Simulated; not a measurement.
# Cl_O in SiO2 (P3_221), charge +1

How does the lattice of SiO2 (P3_221) respond to Cl_O at charge +1, and which states lie at the filling edge? The model is a cell of 432 host atoms with 1 O taken out and 1 Cl put in.

Program: an electronic-structure code. Level of theory: plane-wave PAW DFT, PBE; relaxation and single points of a defect supercell at fixed charge in a uniform background. Results are calculated unless marked as measured.

**1. Starting point**

The cell holds 432 atoms: 144 Si, 287 O and 1 Cl. Cell: a = 17.385 Å, b = 17.385 Å, c = 22.038 Å, α = 90.0°, β = 90.0°, γ = 120.0°. It derives from SiO2 (space group P3_221). Nearest the centre at fractional (0.405, 0.516, 0.468): Cl150 at 0.00 Å, Si60 at 1.63 Å, Si144 at 1.63 Å, O78 at 2.63 Å, O162 at 2.65 Å, O47 at 2.65 Å, O156 at 2.65 Å, O71 at 2.68 Å. The cell carries charge +1.

Known beforehand: the electronic dielectric constant, (2.45, 2.45, 2.48), and the static one, (4.56, 4.56, 4.79), computed on the host (DFPT, PBEsol).

The cell's shortest repeat is 17.4 Å.

**2. The atoms on their starting sites, PBE**

The cell holds 1 electron fewer than the neutral one, with a uniform background that keeps it neutral on the whole.

qp1.ideal/input.yaml reads:

```yaml
crystal:
  lattice:
    - [7.52771365, 4.3461275, 0.0]
    - [-7.52771365, 4.3461275, 0.0]
    - [0.0, 0.0, 5.50951304]
  atoms:
    - { symbol: Si, position: [0.158808, 0.317617, 0.333333] }
    - { symbol: Si, position: [0.492142, 0.984283, 0.333333] }
    - { symbol: Si, position: [0.825475, 0.65095, 0.333333] }
    - { symbol: Si, position: [0.015717, 0.507858, 0.0] }
    - { symbol: Si, position: [0.34905, 0.174525, 0.0] }
    - { symbol: Si, position: [0.682383, 0.841192, 0.0] }
    - { symbol: Si, position: [0.158808, 0.841192, 0.666667] }
    - { symbol: Si, position: [0.492142, 0.507858, 0.666667] }
    - { symbol: Si, position: [0.825475, 0.174525, 0.666667] }
    - { symbol: O, position: [0.300784, 0.443189, 0.538978] }
    - { symbol: O, position: [0.634117, 0.109855, 0.538978] }
    - { symbol: O, position: [0.967451, 0.776522, 0.538978] }
    - { symbol: O, position: [0.142405, 0.699216, 0.872311] }
    - { symbol: O, position: [0.475738, 0.365883, 0.872311] }
    - { symbol: O, position: [0.809071, 0.032549, 0.872311] }
    - { symbol: O, position: [0.223478, 0.190929, 0.205645] }
    - { symbol: O, position: [0.556811, 0.857595, 0.205645] }
    - { symbol: O, position: [0.890145, 0.524262, 0.205645] }
    - { symbol: O, position: [0.223478, 0.032549, 0.794355] }
    - { symbol: O, position: [0.556811, 0.699216, 0.794355] }
    - { symbol: O, position: [0.890145, 0.365883, 0.794355] }
    - { symbol: O, position: [0.142405, 0.443189, 0.127689] }
    - { symbol: O, position: [0.475738, 0.109855, 0.127689] }
    - { symbol: O, position: [0.809071, 0.776522, 0.127689] }
    - { symbol: O, position: [0.300784, 0.857595, 0.461022] }
    - { symbol: O, position: [0.634117, 0.524262, 0.461022] }
    - { symbol: O, position: [0.967451, 0.190929, 0.461022] }
  supercell: [2, 2, 4]
  defects: [{ substitution: { at: 149, symbol: Cl } }]
total_charge: 1
basis:
  ecutwfc: 420
  xc_grid: 2
hamiltonian:
  xc: pbe
kpoints:
  mp_grid: { grid: [1, 1, 1] }
scf:
  occupations: { method: fermi_dirac, width: 0.01 }
  max_iter: 60
output:
  forces: true
  charged_corrections:
    epsilon: [2.45, 2.45, 2.48]
    static_epsilon: [4.56, 4.56, 4.79]
    defect_position: [0.407061, 0.52067, 0.470288]
  eigenvalues: true
checkpoint:
  write: "../qp1.ideal.run"
  compress: false
  write_wavefunctions: false
  write_every: 100000
```

Started as:

```
> dft run input.yaml --threads 32 --pin off --max-ram 131891MiB --backend cuda --events-out ev --progress --plain --runs-dir out
```

Numbers of over 12 decimals in the logs are rounded to 6 here.

The log of the run:

```text
[... repeated set-up lines and file paths are left out, and long positions are rounded to six places ...]
Engine: dft, aarch64-unknown-linux-gnu
Pseudopotentials: kind: paw
Pseudopotential: Si, paw, valence charge 4, recommended cutoff 420 eV (normal), Si.paw
Pseudopotential: O, paw, valence charge 6, recommended cutoff 420 eV (normal), O.paw
Pseudopotential: Cl, paw, valence charge 7, recommended cutoff 420 eV (normal), Cl.paw
Functional definition: PBE
  parameter kappa = 0.804
  parameter beta = 0.066725
  exchange = pbe_x(kappa = kappa, mu = beta*pi^2/3)
  correlation = pbe_c(beta = beta)
device memory: the entry about to start is reckoned to put 21.9 GiB on a device that reports 182.5 GiB free
GPU FFT provider: cuFFT
GPU libraries: cuBLAS 13.8.1, cuFFT 12.4.0, cuSOLVER 12.3.2
GPU matrix products: emulated (plane waves: as basis.precision tells), large ones in fixed point in workspaces of 1.00 GiB
Crystal: 432 atoms, lattice volume = 5768.046 Å³
Basis set: ecut = 420 eV, 112723 PW (Γ), exchange–correlation on 240×240×300 points (8 copies of the dense FFT grid, shifted against one another)
Bands: 1584, of which v1, the nominal top of the filled ones, is band 1152 counted from 1 (1151 counted from 0)
Symmetry: 1 space group operations
Space group: P1 (ITA 1), of the structure as read, at distance tolerance 1.8e-4 Å
k-points: 1
Non-local potential: Si, projectors of the file, l = 0: 2, l = 1: 2, l = 2: 2
Non-local potential: O, projectors of the file, l = 0: 2, l = 1: 2, l = 2: 1
Non-local potential: Cl, projectors of the file, l = 0: 2, l = 1: 2, l = 2: 2
PAW form: soft (Blöchl's): semilocal exchange-correlation on the pseudo side does not see the compensation charge
PAW one-centre angular grid: Si, 110 points (default); XC on 64 Gauss nodes
PAW one-centre angular grid: O, 110 points (default); XC on 64 Gauss nodes
PAW one-centre angular grid: Cl, 110 points (default); XC on 64 Gauss nodes
Initial density: superposition of atomic densities (neutral atoms scaled as one to the charged cell's electrons: chi_scale 0, normalization atom), corrected by the library's trained network
Initial wavefunctions: pseudopotential atomic-orbital guess
GPU buffer pool allocated for 2160000 grid points (all kernels)
GPU transforms: local potential and band sums: pruned to the plane-wave sphere, on 120×120×150
Functional: x = pbe(κ = 0.804, μ = 0.219515), c = pbe(β = 0.066725)
SCF iter   1: F=—  HF=-255972.634439 eV  |Δ(HF+E_count)|=         —  Δρ=1.52e-3  dr2=4.61e-1  Hψ=8561
preconditioner: auto → Resta (q_TF=auto, 2.341 Å⁻¹)  ε∞=3.0  [insulator: Δε(μ)=4.883 eV  Ē_g=16.613 eV  σ=0.010 eV  W_gap=1.00  n_scr=1276 (ndim 8)  ℏωp=23.5 eV  f_vac=0.146  D(μ)=0.00/eV (n_scr^D=0)  ε∞_Penn≈3.0]
SCF iter   2: F=—  HF=-255972.546179 eV  |Δ(HF+E_count)|=   8.83e-2  Δρ=7.95e-4  dr2=1.41e-1  Hψ=2984
SCF iter   3: F=—  HF=-255972.519608 eV  |Δ(HF+E_count)|=   2.66e-2  Δρ=5.64e-4  dr2=1.97e-2  Hψ=2321
automatic band count: iteration 3 solves 1335 bands in place of 1584: the levels show a gap, and the empty bands left out lie too high to hold charge; the band table lists the bands solved (type scf.n_extra_bands for more)
SCF iter   4: F=—  HF=-255972.512094 eV  |Δ(HF+E_count)|=   7.51e-3  Δρ=1.98e-4  dr2=1.89e-3  Hψ=2694
SCF iter   5: F=—  HF=-255972.512041 eV  |Δ(HF+E_count)|=   5.26e-5  Δρ=6.48e-5  dr2=2.21e-4  Hψ=2311
SCF iter   6: F=—  HF=-255972.512522 eV  |Δ(HF+E_count)|=   4.81e-4  Δρ=2.58e-5  dr2=3.06e-5  Hψ=2243
SCF iter   7: F=—  HF=-255972.510876 eV  |Δ(HF+E_count)|=   1.65e-3  Δρ=8.89e-6  dr2=3.74e-6  Hψ=2280
SCF iter   8: F=—  HF=-255972.510879 eV  |Δ(HF+E_count)|=   2.65e-6  Δρ=2.52e-6  dr2=3.36e-7  Hψ=2208
SCF iter   9: F=—  HF=-255972.510879 eV  |Δ(HF+E_count)|=   3.59e-7  Δρ=1.55e-6  dr2=1.05e-7  Hψ=6837
SCF iter  10: F=-255972.510880 eV  HF=-255972.510880 eV  |Δ(HF+E_count)|=   5.18e-8  Δρ=2.75e-7  dr2=3.70e-9  Hψ=4066
SCF 1 converged in 10 iterations: F = -255972.510880 eV  dr2 = 3.70e-9
  greatest PAW one-centre occupation: 0.951 electrons in one spin orbital (limit 2), on the Cl atom at site 149 (counted from 0), in its partial waves of l = 0
SCF converged after 10 iterations
Free energy (F): -255972.510880 eV
Harris-Foulkes:  -255972.510880 eV  (|F-HF|=4.57e-9)
Internal energy: -255972.510880 eV  (E = F + TS)
E sigma→0 (E₀):  -255972.510880 eV
Fermi energy:    4.147005 eV
--- Per-component energies (eV) ---
  E_band       = -10937.333940
  E_kinetic    = 57792.634767
  E_local      = -146328.114834  (includes V_loc(G=0)·N_el)
  E_nonlocal   = 17238.000221
  E_hartree    = 52713.685031
  E_xc         = -29395.045903
  E_vxc        = -34101.954205  (∫ρ·V_xc dr)
  E_paw        = -120178.255526  (= ΣΔE_a)
  E_vpaw       = -10966.017188  (= ΣTr[D̂ρ^β])
  E_aug_tail   = 0.746177  (compensation charges beyond the density's cutoff)
  E_ewald      = -87816.160811
  E_smearing   = -0.000000  (= −TS)
  E_closure    = 0.000000  (closes the sum)
  E_deformation_potential = 11.248857  (in the stress; not in F)
  Σ components = -255972.510880   (vs F -255972.510880, Δ=0.00e0)
--- Forces (eV/Å), atoms counted from 1 ---
  atom   1  Si     0.00583165    -0.05055422    -0.11667622
  atom   2  Si    -0.02272789    -0.05688171    -0.17310357
  [... 4 atoms left out ...]
  [... 426 more lines of this table ...]
  max |Σ_I F_I| component: 1.24e-5 eV/Å
--- Charged-cell corrections in eV (Makov–Payne, q = +1.000 e, ε = [2.450, 2.450, 2.480] of the electrons, [4.560, 4.560, 4.790] with the ions) ---
  F (periodic)     = -255972.510880  (uncorrected; the corrections below are reported, never added to it)
  E_corr1          = +0.451720  (monopole, q²α_M/2ε̄L, of the cell on which ε is isotropic)
  F Makov-Payne    = n/a  (the rows are of the electrons' constant alone; dft place-levels tells what screens the charge)
  no potential alignment in this run, which stands beside a crystal: run the host's input off dft write-host-input, and read the two finished runs by dft place-levels (neither reads a slab, a wire or a sheet, whose cell leaves a vacuum)
--- Band table (eV) ---
  k-point 0: bands = ["-20.2360", "-18.0165", "-17.6160", "-17.4607", "-17.4138", "-17.3361", "-17.3097", "-17.2858", "-17.1534", [... rest cut ...]
```

Run time: 4.7 s. Hardware: 1 × NVIDIA GB200 with 32 threads of Arm Neoverse V2, shared host; peak memory 2 GiB; 13 s of CPU time.

In the SCF lines HF is the Harris–Foulkes energy and dr2 the Hartree energy of the density residual, in eV; the loop may stop once dr2 is under the threshold and the program's other checks hold. Hψ counts applications of the Hamiltonian.

**3. Geometry**

Each atom starts 0.05 Å or so off its site in a random direction.

qp1.relax/input.yaml, as its differences from qp1.ideal/input.yaml of step 2:

```diff
@@ -44,3 +44,3 @@
 scf:
-  occupations: { method: fermi_dirac, width: 0.01 }
+  occupations: { method: fixed }
   max_iter: 60
@@ -52,7 +52,10 @@
     defect_position: [0.407061, 0.52067, 0.470288]
-  eigenvalues: true
+relax:
+  f_tol: 0.02
+  max_steps: 60
+  random_displacement: { amplitude: 0.05, seed: 26 }
 checkpoint:
-  write: "../qp1.ideal.run"
+  write: "../qp1.relax.run"
   compress: false
-  write_wavefunctions: false
+  write_wavefunctions: true
   write_every: 100000
```

The log of the run:

```text
[...]
Crystal: 432 atoms, lattice volume = 5768.046 Å³
Basis set: ecut = 420 eV, 112723 PW (Γ), exchange–correlation on 240×240×300 points (8 copies of the dense FFT grid, shifted against one another)
Bands: 1584, of which v1, the nominal top of the filled ones, is band 1152 counted from 1 (1151 counted from 0)
Symmetry: 1 space group operations
k-points: 1
[...]
SCF iter   1: F=—  HF=-255955.752650 eV  |Δ(HF+E_count)|=         —  Δρ=1.63e-3  dr2=5.38e-1  Hψ=5603
[...]
SCF iter   2: F=—  HF=-255955.691487 eV  |Δ(HF+E_count)|=   6.12e-2  Δρ=8.63e-4  dr2=1.62e-1  Hψ=3614
[...]
SCF iter   7: F=-255955.649997 eV  HF=-255955.649994 eV  |Δ(HF+E_count)|=   2.99e-6  Δρ=1.12e-5  dr2=4.68e-6  Hψ=4861
SCF 1 converged in 7 iterations: F = -255955.649997 eV  dr2 = 4.68e-6
[...]
relax step   1: F+E_penalty+E_count = -255955.64999679 eV  Δ(F+E_penalty+E_count) = +0.000e0 eV  max|allowed force component| = 1.882e1 eV/Å  Δτ_max = 0.0000 Å  (7 SCF iters, dr2 threshold 1.00e-5 eV, accepted)
[...]
relax step   2: F+E_penalty+E_count = -255971.71612995 eV  Δ(F+E_penalty+E_count) = -1.607e1 eV  max|allowed force component| = 7.445e0 eV/Å  Δτ_max = 0.1948 Å  (7 SCF iters, dr2 threshold 1.00e-4 eV, accepted)
relax step   3: F+E_penalty+E_count = -255980.18583258 eV  Δ(F+E_penalty+E_count) = -8.470e0 eV  max|allowed force component| = 1.676e0 eV/Å  Δτ_max = 0.1948 Å  (7 SCF iters, dr2 threshold 1.00e-4 eV, accepted)
relax step   4: F+E_penalty+E_count = -255981.65807748 eV  Δ(F+E_penalty+E_count) = -1.472e0 eV  max|allowed force component| = 4.887e-1 eV/Å  Δτ_max = 0.2000 Å  (6 SCF iters, dr2 threshold 1.00e-4 eV, accepted)
relax step   5: F+E_penalty+E_count = -255981.92116754 eV  Δ(F+E_penalty+E_count) = -2.631e-1 eV  max|allowed force component| = 2.618e-1 eV/Å  Δτ_max = 0.1835 Å  (7 SCF iters, dr2 threshold 1.49e-5 eV, accepted)
relax step   6: F+E_penalty+E_count = -255981.93987441 eV  Δ(F+E_penalty+E_count) = -1.871e-2 eV  max|allowed force component| = 1.606e-1 eV/Å  Δτ_max = 0.0642 Å  (6 SCF iters, dr2 threshold 5.83e-6 eV, accepted)
relax step   7: F+E_penalty+E_count = -255981.94201583 eV  Δ(F+E_penalty+E_count) = -2.141e-3 eV  max|allowed force component| = 7.606e-2 eV/Å  Δτ_max = 0.1052 Å  (6 SCF iters, dr2 threshold 7.40e-6 eV, accepted)
relax step   8: F+E_penalty+E_count = -255981.94372523 eV  Δ(F+E_penalty+E_count) = -1.709e-3 eV  max|allowed force component| = 6.714e-2 eV/Å  Δτ_max = 0.0858 Å  (7 SCF iters, dr2 threshold 1.30e-6 eV, accepted)
relax step   9: F+E_penalty+E_count = -255981.94467441 eV  Δ(F+E_penalty+E_count) = -9.492e-4 eV  max|allowed force component| = 6.030e-2 eV/Å  Δτ_max = 0.0426 Å  (6 SCF iters, dr2 threshold 1.01e-6 eV, accepted)
relax step  10: F+E_penalty+E_count = -255981.94663651 eV  Δ(F+E_penalty+E_count) = -1.962e-3 eV  max|allowed force component| = 1.132e-2 eV/Å  Δτ_max = 0.0072 Å  (5 SCF iters, dr2 threshold 2.83e-6 eV, accepted)
[...]
relax step  11: F+E_penalty+E_count = -255981.94663677 eV  Δ(F+E_penalty+E_count) = -2.629e-7 eV  max|allowed force component| = 1.141e-2 eV/Å  Δτ_max = 0.0000 Å  (3 SCF iters, accepted)
[...]
NSCF: frozen V_eff on 1 k-points
the band table was solved once a step of the walk had ended and its energy, with any forces and stress, was formed, with the checks that follow a solve (8863 applications of the Hamiltonian). They found nothing against the state; [...]
SCF converged after 3 iterations
Free energy (F): -255981.946637 eV
[...]
Internal energy: -255981.946637 eV  (E = F + TS)
E sigma→0 (E₀):  -255981.946637 eV
Fermi energy:    2.077772 eV
[...]
--- Forces (eV/Å), atoms counted from 1 ---
  atom   1  Si     0.00062200    -0.00058775    -0.00243672
  atom   2  Si     0.00085433    -0.00052984    -0.00385678
  [... 4 atoms left out ...]
  [... 426 more lines of this table ...]
  max |Σ_I F_I| component: 4.37e-5 eV/Å
[...]
F Makov-Payne    = -255981.705933  (F + E_corr1; no measured alignment; for a localised charge, not one spread in a band: unchecked)
[...]
--- Band table (eV) ---
[...]
--- Relaxed structure (11 steps of the walk, 11 accepted, 0 SCFs on fresh bases) ---
  F+E_penalty+E_count = -255981.94663677 eV   max|allowed force component| = 1.141e-2 eV/Å
  atoms:
    - { symbol: Si, position: [0.079987, 0.159417, 0.083352] }
    - { symbol: Si, position: [0.246831, 0.493204, 0.083455] }
    [... 4 atoms left out ...]
  [... 426 more lines of this table ...]
```

Elapsed: 33 s, on 1 × NVIDIA GB200 with 32 threads; peak memory 5.5 GiB.

(Continued in part 2 of 2.)

[Logs are printed without paths, hosts, clocks, repeated set-up lines and the standing remarks that a program may print on its own settings, such as how far it seeks lower states.]

[Hosts, paths, dates, database ids (printed as entryN), source tags and the programs' standing remarks are cut or masked in the printed files.]

[A defect's name tells the site on which it was built; relaxed atoms can leave that site.]

[For some hosts the program warned that the k-mesh of the response run may be too coarse for force constants and the static dielectric constant; such warnings are not shown here.]
